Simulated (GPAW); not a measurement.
Entries from a set of simulations; values are calculated unless marked as measured.

## Screening of a field by a 9-layer slab of Ca(110)

The cell holds 9 atoms: 9 Ca. Its edges and angles: a = 5.580 Å, b = 3.946 Å, c = 33.783 Å, α = 90.0°, β = 90.0°, γ = 90.0°. Vacuum lies along c.

```xyz
9
Lattice="5.5800 0.0000 0.0000 0.0000 3.9457 0.0000 0.0000 0.0000 33.7826" Properties=species:S:1:pos:R:3
Ca    0.0000    0.0000    9.0000
Ca    2.7900    1.9728   10.9728
Ca    0.0000    0.0000   12.9457
Ca    2.7900    1.9728   14.9185
Ca    0.0000    0.0000   16.8936
Ca    2.7900    1.9728   18.8668
Ca    0.0000    0.0000   20.8718
Ca    2.7900    1.9728   22.8006
Ca    0.0000    0.0000   24.7065
```

```
method                                         : GPAW, PAW setups; slab in vacuum (and 2 further levels or steps)
program                                        : GPAW 26.7.0
settings of one run                            : mode pw, cutoff 400 eV, PBE, k mesh (6, 8), fermi-dirac smearing, smearing width 0.1 eV, nbands 160, dipole on, probe 6.8 Å
cost                                           : 10 runs, 2.9 h in all on 1 thread of Arm Neoverse V2, shared host (the runs of this entry)
notes                                          : The in-plane lattice was kept as typed, which isn’t the functional’s own and leaves some strain; spin-orbit coupling and temperature are left out.
work function, both faces                      : 2.82 eV
dipole along the normal                        : -5.8e-4 e Å
induced dipole per field                       : 2.49 e Å per V/Å
out-of-plane polarisability per area, α/(ε0 A) : 20.5 Å
```

The field induces 2.49 e Å per V/Å, a polarisable thickness α/(ε0 A) of 20.5 Å beside 15.7 Å between the outermost nuclei. A perfect conductor would give the distance between its two image planes; a dielectric of thickness t gives t(1 - 1/ε). The measured value for polycrystalline Ca, which weights the faces of low work function, is 2.87 eV (as compiled in "Anisotropic work function of elemental crystals", 2019, arxiv:1902.07811); the relaxed upper face lies 0.049 eV under it with PBE. Measured work functions scatter by a tenth of an eV or more between methods.

[Logs are printed without paths, hosts, clocks, repeated set-up lines and the standing remarks that a program may print on its own settings, such as how far it seeks lower states.]

[Hosts, paths, dates, database ids (printed as entryN), source tags and the programs' standing remarks are cut or masked in the printed files.]
